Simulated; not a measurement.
# Zr_La (0) in a 24-atom cell of LaOF (P4/nmm), part 2 of 2

One charge state (0) of a substitutional impurity in LaOF (P4/nmm), run in a cell of 24 host atoms with 1 La taken out and 1 Zr put in.

Plane-wave PAW DFT, r2SCAN; relaxation and single points of a defect supercell.

So far: The starting structure; Relaxation, r2SCAN.

## 3. Single point on the relaxed structure

Level of this step: plane-wave PAW DFT, r2SCAN; single point of a neutral defect supercell on the structure relaxed with r2SCAN; PAW set soft_1.

The relaxed structure is kept and the sampling changed to a 2×2×2 shifted mesh. This run also reports how far each state near the gap is spread, and the spin density at the nuclei.

The sampling is now a 2×2×2 shifted mesh.

File q0_M1.point/input.yaml:

```yaml
crystal:
  checkpoint: "../q0_M1.relax.run"
  host: checkpoint
basis:
  ecutwfc: 500
  xc_grid: 2
hamiltonian:
  xc: r2scan
  pseudopotentials: { kind: paw, paw: { folder: soft_1 } }
kpoints:
  mp_grid: { grid: [2, 2, 2], shift: [0.5, 0.5, 0.5] }
magnetization:
  spin_polarized: true
  initial_magnetization: 1
  spin_locking: { lock_magnetization: hard }
scf:
  occupations: { method: fermi_dirac, width: 0.01 }
  max_iter: 80
output:
  forces: true
  eigenvalues: true
  charged_corrections:
    epsilon: [3.78, 3.78, 3.33]
    static_epsilon: [17.96, 17.96, 12.95]
    defect_position: [0.357786, 0.607786, 0.25]
  eigenstates: { localisation: true }
  populations: true
  efg: {}
  band_densities: [{ bands: [v1, v1] }, { bands: [c1, c1] }]
  write_density: true
  write_potential: true
  volumetric_format: npy
  elf: true
checkpoint:
  read: "../q0_M1.relax.run"
  write: "../q0_M1.point.run"
  compress: false
  write_wavefunctions: false
  write_every: 100000
```

Launch:

```sh
$ dft run input.yaml --threads 8 --pin off --max-ram 15073MiB --backend cpu --events-out ev --progress --plain --runs-dir out
```

Numbers of over 12 decimals in the logs are rounded to 6 here.

Output:

```text
[...]
Warning: at least one further symmetry operation maps every atom of the structure, as the run holds it, onto an atom to within 2.67e-5 (fractional), and is not used: no operation is sought that the atoms, as the run holds them, miss by more than 2.00e-5, [...]
[...]
crystal.checkpoint: the structure is that of <dir>, a `relax` run, at its step 8: its result, under r2scan at a charge of 0 e; 24 atoms read, 0 with a starting moment; crystal.structure_sha256 for this input is
La: projections on atomic orbitals take those of the free atom [Kr 4d10] 4f0 5s2 5p6 5d1 6s2, of charge +0.00 (hamiltonian.pseudopotentials.projection_atoms); the dataset's partial waves leave at most 1.9e-5 of an orbital's norm unspanned inside its sphere
Zr, La: output.efg is read without spin–orbit coupling, which moves field gradients at and beside such atoms by some per cent and up to a factor of two; PAW files take it under magnetization.noncollinear and magnetization.spin_orbit
[...]
Crystal: 24 atoms, lattice volume = 387.303 Å³
Basis set: ecut = 500 eV, 9825 PW (Γ), exchange–correlation on 120×120×120 points (8 copies of the dense FFT grid, shifted against one another)
Bands: 121, of which v1, the nominal top of the filled ones, is band 97 counted from 1 (96 counted from 0)
Symmetry: 1 space group operations
[...]
k-points: 4 of 8 (time reversal used)
[...]
Stability of the state it starts from, as read at its close in the collinear treatment: not read, because the mixer in use, unlike msr1, does not test its closes by its own steps (another_mixer); its run was given moments
Starting moments: Σ|m| = 1 μB on 24 of 24 sites; this step starts from the density that it was given
[...]
SCF iter  11: F=-59129.081209 eV  HF=-59129.081209 eV  |F-HF|=1.77e-8  |Δ(HF+E_count)|=   4.07e-9  Δρ=6.98e-7 (↑6.97e-7 ↓6.98e-7)  dr2=5.24e-9  dr2_τ=1.02e-10  dr2_m=1.50e-10  M=1.000 μB ∫|m|=1.038 μB  ethr=1.59e-11  ⟨swp⟩=10.0  Hψ=6148  notcnv=0
SCF 1 converged in 11 iterations: F = -59129.081209 eV  dr2 = 5.24e-9
[...]
this state was not tested for a lower state beside it, because the mixer in use, unlike msr1, does not test its closes by its own steps (another_mixer; see scf.mixing.algorithm and scf.lower_state_search)
SCF converged after 11 iterations
Magnetization: 1.0000 μB (97.0000 up, 96.0000 down)
Absolute magnetization: 1.0463 μB (∫|ρ↑−ρ↓|, with the PAW one-centre terms)
[...]
Per-site moments (μB) at R_I (Å): [(0.005273, 0.991377), (0.254316, 0.860583), (0.00109113, 0.993508), [... 21 left out ...]
Free energy (F): -59129.081209 eV
[...]
Internal energy: -59129.081209 eV  (E = F + TS)
E sigma→0 (E₀):  -59129.081209 eV
Fermi energy:    11.543252 (↑ 11.730007, ↓ 9.719319) eV
[...]
--- Forces (eV/Å), atoms counted from 1 ---
  atom   1  La    -0.00026763    -0.00005166    -0.12856598
  atom   2  Zr     0.00043159     0.00013721    -0.30651923
  [... 2 atoms left out ...]
  atom   5  La    -0.02809585     0.02826556    -0.07154192
  [... 3 atoms left out ...]
  atom   9  O      0.10942249     0.00001746     0.22868643
  atom  10  O     -0.10922172     0.00003795     0.22856674
  [... 3 atoms left out ...]
  atom  14  O      0.00005351     0.10825940     0.22912819
  [... 1 atom left out ...]
  atom  16  O      0.00003333    -0.10880305     0.22937187
  [... 1 atom left out ...]
  atom  18  F     -0.00019896    -0.00874217    -0.02688638
  [... 1 atom left out ...]
  atom  20  F     -0.00018206     0.00883135    -0.02654987
  [... 2 atoms left out ...]
  atom  23  F      0.00967427     0.00018328    -0.02584933
  atom  24  F     -0.00969346     0.00012238    -0.02570932
  max |Σ_I F_I| component: 1.62e-3 eV/Å
--- PAW observables at the nuclei: V_zz in 10²¹ V/m², potentials from the cell's mean, atoms counted from 1 ---
  [... 2 lines on atoms farther from the defect left out ...]
  atom   2  Zr V_zz =   +18.057586   η = 0.0015   by run symmetry: allowed
            electrostatic potential = -5923.718721 V   contact ρ = 508394.700908 e/Å³   contact ρ_s (e/Å³): all electrons +6.486318, valence +6.960610
  [... 4 lines on atoms farther from the defect left out ...]
  atom   5  La V_zz =    +2.498179   η = 0.4120   by run symmetry: allowed
[...]
atom   9  O  V_zz =    +1.125827   η = 0.1675   by run symmetry: allowed
[...]
atom  10  O  V_zz =    +1.126096   η = 0.1670   by run symmetry: allowed
[...]
atom  14  O  V_zz =    +1.123862   η = 0.1691   by run symmetry: allowed
[...]
atom  16  O  V_zz =    +1.123694   η = 0.1692   by run symmetry: allowed
[...]
atom  18  F  V_zz =    -0.742498   η = 0.2906   by run symmetry: allowed
[...]
atom  20  F  V_zz =    -0.742289   η = 0.2910   by run symmetry: allowed
[...]
atom  23  F  V_zz =    -0.738710   η = 0.2885   by run symmetry: allowed
[...]
atom  24  F  V_zz =    -0.738275   η = 0.2889   by run symmetry: allowed
[...]
--- Band table (eV; the first three rows and the last of 8) ---
[...]
[... further k-points left out ...]
--- Löwdin populations: 24 sites ---
  site symbol       q [e]    m [muB]
     0     La      9.8938     0.0184
     1     Zr     10.7028     0.7799
  [... 2 atoms left out ...]
     4     La      9.9130     0.0279
  [... 3 atoms left out ...]
     8      O      6.6172     0.0054
     9      O      6.6172     0.0054
  [... 3 atoms left out ...]
    13      O      6.6173     0.0054
  [... 1 atom left out ...]
    15      O      6.6173     0.0054
  [... 1 atom left out ...]
    17      F      7.4833     0.0054
  [... 1 atom left out ...]
    19      F      7.4833     0.0054
  [... 2 atoms left out ...]
    22      F      7.4836     0.0055
    23      F      7.4836     0.0055
  spilling = 0.002234 (of n_electrons = 193.000000)
--- Band densities, each state counted as filled ---
  window                                       electrons  max residual (eV)  cut levels
  bands: [v1, v1]                    1.000000 + 1.000000             1.5e-4           0
  bands: [c1, c1]                    1.000000 + 1.000000             1.8e-4           0
```

Wall time 26 s (8 threads of AMD EPYC 7B13 (Zen 3), shared host); peak memory 2.9 GiB.

Under r2SCAN at a 2×2×2 shifted mesh the largest force component on this structure is 0.31 eV/Å, so it isn't at rest in these settings.

States next to the filling edge at the first k-point, on the run's own zero (eigenstates.tsv). The participation number counts the atoms that a state is spread over, of 24; bands count from 0.

```
spin  band  energy (eV)  occupation  participation  largest share on  share
down    90        6.387        1.00           10.0               O11   0.17
down    91        6.425        1.00            6.6               O11   0.19
down    92        7.168        1.00           10.1                O9   0.11
down    93        7.250        1.00            9.3               O11   0.15
down    94        7.250        1.00            9.3               O13   0.15
down    95        7.283        1.00            9.4               O11   0.14
down    96       12.433        0.00            9.4               Zr2   0.27
down    97       12.626        0.00           14.7               La5   0.09
down    98       12.700        0.00           16.4               La3   0.10
down    99       12.700        0.00           16.4               La3   0.10
down   100       12.881        0.00           15.1               La3   0.10
  up    91        6.420        1.00            6.3               O11   0.20
  up    92        7.148        1.00           10.1               O11   0.11
  up    93        7.245        1.00            9.3               O11   0.15
  up    94        7.245        1.00            9.3               O13   0.15
  up    95        7.280        1.00            9.4               O11   0.14
  up    96       10.932        1.00            3.0               Zr2   0.57
  up    97       12.601        0.00           15.8               La5   0.09
  up    98       12.667        0.00           16.8               Zr2   0.10
  up    99       12.667        0.00           16.8               Zr2   0.10
  up   100       12.777        0.00           14.6               La1   0.11
  up   101       12.932        0.00           10.5               La4   0.20
```

Under r2SCAN at the first k-point of a 2×2×2 shifted mesh, the highest filled state is spin up, spread over 3 of 24 atoms, and the lowest empty one, 1.50 eV above it, is spin down, spread over 9 of 24 atoms.

Löwdin populations of the atoms near the centre, and their excess over far atoms of the same element, which can also hold differences between inequivalent host sites (the log counts sites from 0):

```
atom  distance from the centre (Å)  electrons  excess
 Zr2                          0.57     10.703       -
 O16                          2.33      6.617   0.058
  O9                          2.33      6.617   0.058
 O10                          2.33      6.617   0.058
 O14                          2.33      6.617   0.058
 F24                          2.76      7.484   0.016
 F20                          2.76      7.483   0.016
 F23                          2.76      7.484   0.016
```

The largest moments in the atoms' spheres: Zr2 0.25, O9 0.01, O10 0.01, O16 0.01, O14 0.01, F24 0.01 μB.

Isotropic hyperfine couplings from the contact spin densities (Fermi contact term with core polarisation, no dipolar part), the largest:

```
atom  isotope  distance from the centre (Å)  contact spin density (e/Å³)  A (MHz)
 Zr2     91Zr                          0.57                         6.49   -401.1
 F24      19F                          2.76                        0.175    109.0
 F23      19F                          2.76                        0.175    108.9
 F20      19F                          2.76                        0.174    108.5
 F18      19F                          2.76                        0.174    108.4
 La1    139La                          4.08                        0.404     38.1
 La4    139La                          4.07                        0.403     38.0
 F21      19F                          4.63                       0.0282     17.6
 F22      19F                          4.63                       0.0282     17.6
 F19      19F                          4.63                       0.0281     17.5
```

Spin density in the ac plane at fractional y = 0.608, through the centre, with atoms of Zr and La within 0.45 Å of it.

Ten even steps from '_' (0.00 e/Å³) to '@' (0.27 e/Å³), each cell a mean:
```
______________________________________________
______________________________________________
______________________________________________
______________________________________________
______________________________________________
______________________________________________
______________________________________________
______________________________________________
______________________________________________
______________________________________________
______________________________________________
______________________________________________
______________________________________________
__________________..__________________________
______________..--::__________________________
____________..--::......______________________
__________..--::==##==..______________________
__________::::--@@%%--..______________________
__________..__--**--..________________________
______________::::..__________________________
______________..______________________________
______________________________________________
______________________________________________
```
Columns run along a (8.2 Å), rows up along c (8.2 Å). Atoms in or near the plane, at fractional coordinates: Zr at (0.31, 0.25), La at (0.86, 0.75), La at (0.39, 0.76), La at (0.89, 0.25).

Valence density in the ac plane at fractional y = 0.608, through the centre, with atoms of Zr and La within 0.45 Å of it. It is the smooth field of the valence electrons, not physical close to the nuclei.

Ten even steps from '0' (0.0 e/Å³) to '9' (4.2 e/Å³), each cell a mean:
```
00000000000000000000000
00000000000000000000000
00000000011100000000121
10000000123210000012332
10000002343310000023443
00000013443200000234442
00000023443100001244431
00000123331000001233310
01100022210011000122100
12100000000121000000000
11000000001221000000001
00000000001110000000000
00000000000000000000000
00000101121000000000000
10000114651000000000111
10000159961000000002333
10000389941000000023443
10000478510000000134443
00001233100000000234431
01100000000000000233310
12100000000011000111100
22100000000011000000001
11000000000010000000001
```
Columns run along a (8.2 Å), rows up along c (8.2 Å). Atoms in or near the plane, at fractional coordinates: Zr at (0.31, 0.25), La at (0.86, 0.75), La at (0.39, 0.76), La at (0.89, 0.25).

Electrostatic potential energy in the ac plane at fractional y = 0.608, through the centre, with atoms of Zr and La within 0.45 Å of it. With pseudopotentials it is smooth inside the atoms' cores, unlike the true potential.

Values in eV, 12 rows by 16 columns, each cell a mean:
```
  8  11  13  13  13  12  10   8   9  11  12  12  12  11   8   7
 -1   9  12  12  10   3  -9 -13  -3   8  12  12   8  -6 -19 -18
 -1  10  12  10  -2 -23 -23 -29  -9   9  12   6 -15 -21 -16 -27
  8  12  11   4 -20 -26 -22 -19   4  11  10  -3 -28 -20 -23  -9
 10  11  10   3 -11 -18  -8   6   8  10   9   0 -13 -12   0   9
  9  11  11   9   7   8  10  10   6  11  12   9   8  10  12  12
  9  11  12  12  10   6   3   6  10  12  13  12  12  12  10   9
  0   8  11   8  -7 -25 -27  -7   8  12  13  13  10   3  -8 -11
 -6   8   9  -7 -31 -32 -27  -1  10  13  13  10  -3 -23 -24 -29
  5  10   7 -11 -27 -20  -1  10  13  13  11   3 -22 -24 -22 -19
  8   8   9   5   3   8  11  13  13  12  10   2 -14 -20  -9   6
  8  11  12  12  12  13  13  13  11  11  11   9   7   7  10  11
```
Columns run along a (8.2 Å; values clipped at the 3rd and 97th percentile), rows up along c (8.2 Å). Atoms in or near the plane, at fractional coordinates: Zr at (0.31, 0.25), La at (0.86, 0.75), La at (0.39, 0.76), La at (0.89, 0.25).

## 4. A series in cutoff

File q0_M1.s0/input.yaml:

```yaml
crystal:
  checkpoint: "../q0_M1.relax.run"
  host: checkpoint
basis:
  ecutwfc: 300
  xc_grid: 2
hamiltonian:
  xc: r2scan
  pseudopotentials: { kind: paw, paw: { folder: soft_1 } }
kpoints:
  mp_grid: { grid: [2, 2, 2], shift: [0.5, 0.5, 0.5] }
magnetization:
  spin_polarized: true
  initial_magnetization: 1
  spin_locking: { lock_magnetization: hard }
scf:
  occupations: { method: fermi_dirac, width: 0.01 }
  max_iter: 80
output:
  forces: true
  eigenvalues: true
  charged_corrections:
    epsilon: [3.78, 3.78, 3.33]
    static_epsilon: [17.96, 17.96, 12.95]
    defect_position: [0.357786, 0.607786, 0.25]
checkpoint:
  write: "../q0_M1.s0.run"
  compress: false
  write_wavefunctions: false
  write_every: 100000
```

Single points on the same structure, on AMD EPYC 7B13 (Zen 3), shared host:

```
setting  threads  energy less the last (eV)  largest force (eV/Å)  SCF cycles  time  peak memory (GiB)
    300        8                     5.9473                 0.332          16  15 s                1.6
    380        8                     0.3448                 0.308          16  19 s                2.1
    460        8                     0.1216                 0.307          16  25 s                2.7
    600        8                     0.0313                 0.307          16  38 s                3.6
    700        8                     0.0076                 0.307          16  46 s                4.2
    800        8                     0.0000                 0.308          16  53 s                5.1
```

From the caveats of place-levels on the r2SCAN run of this state at a 2×2×2 shifted mesh, each cut to its opening words:

- charge 0 (1 μB): its alignment with the host at atomic sites is doubtful: the cell is too small to show whether the defect's potential has decayed: take a larger one
- charge 0 (1 μB): flagged: stability check not made

## 5. Outcome

```json
{"charge": "0", "total moment": "1.00 μB, locked in the input", "energy gained in the first finished relaxation of this state as set up": "1.24 eV, from the randomly displaced start", "largest displacement from the ideal sites": "0.57 Å", "neighbours of Zr2": "O 2.09, O 2.09, O 2.09, O 2.09, F 3.15, F 3.15, F 3.15, F 3.15 Å", "move of Zr2 off its site": "0.57 Å", "highest filled state at the first k-point": "spin up, spread over 3 of 24 atoms", "lowest empty state at the first k-point": "1.50 eV above it, spin down, spread over 9 of 24 atoms"}
```

In words: At charge 0 the cell relaxes by 1.24 eV from its start (a figure that depends in part on that start) in its first finished relaxation; after the last one (r2SCAN) atoms stand up to 0.57 Å from the ideal sites; at the first k-point the highest filled state is spread over 3 of 24 atoms and the lowest empty one lies 1.50 eV above it. place-levels (r2SCAN) holds charge 0 at 1 μB, and puts (+1/0) at 4.27 eV above the valence top, with a gap of 5.06 eV. The energy fell by 1.238 eV from the randomly displaced start; against the sites as typed, Zr2 ends farthest off, by 0.57 Å, once the mean shift is taken out. Limits: the images are only 8.2 Å apart; r2SCAN makes the gap too small and tends to spread out bound carriers; spin–orbit coupling, which can matter with heavy atoms, is left out; force components of up to 0.31 eV/Å remain in a run at the final settings.

[Logs are printed without paths, hosts, clocks, repeated set-up lines and the standing remarks that a program may print on its own settings, such as how far it seeks lower states.]

[Hosts, paths, dates, database ids (printed as entryN), source tags and the programs' standing remarks are cut or masked in the printed files.]

[A defect's name tells the site on which it was built; relaxed atoms can leave that site.]

[For some hosts the program warned that the k-mesh of the response run may be too coarse for force constants and the static dielectric constant; such warnings are not shown here.]
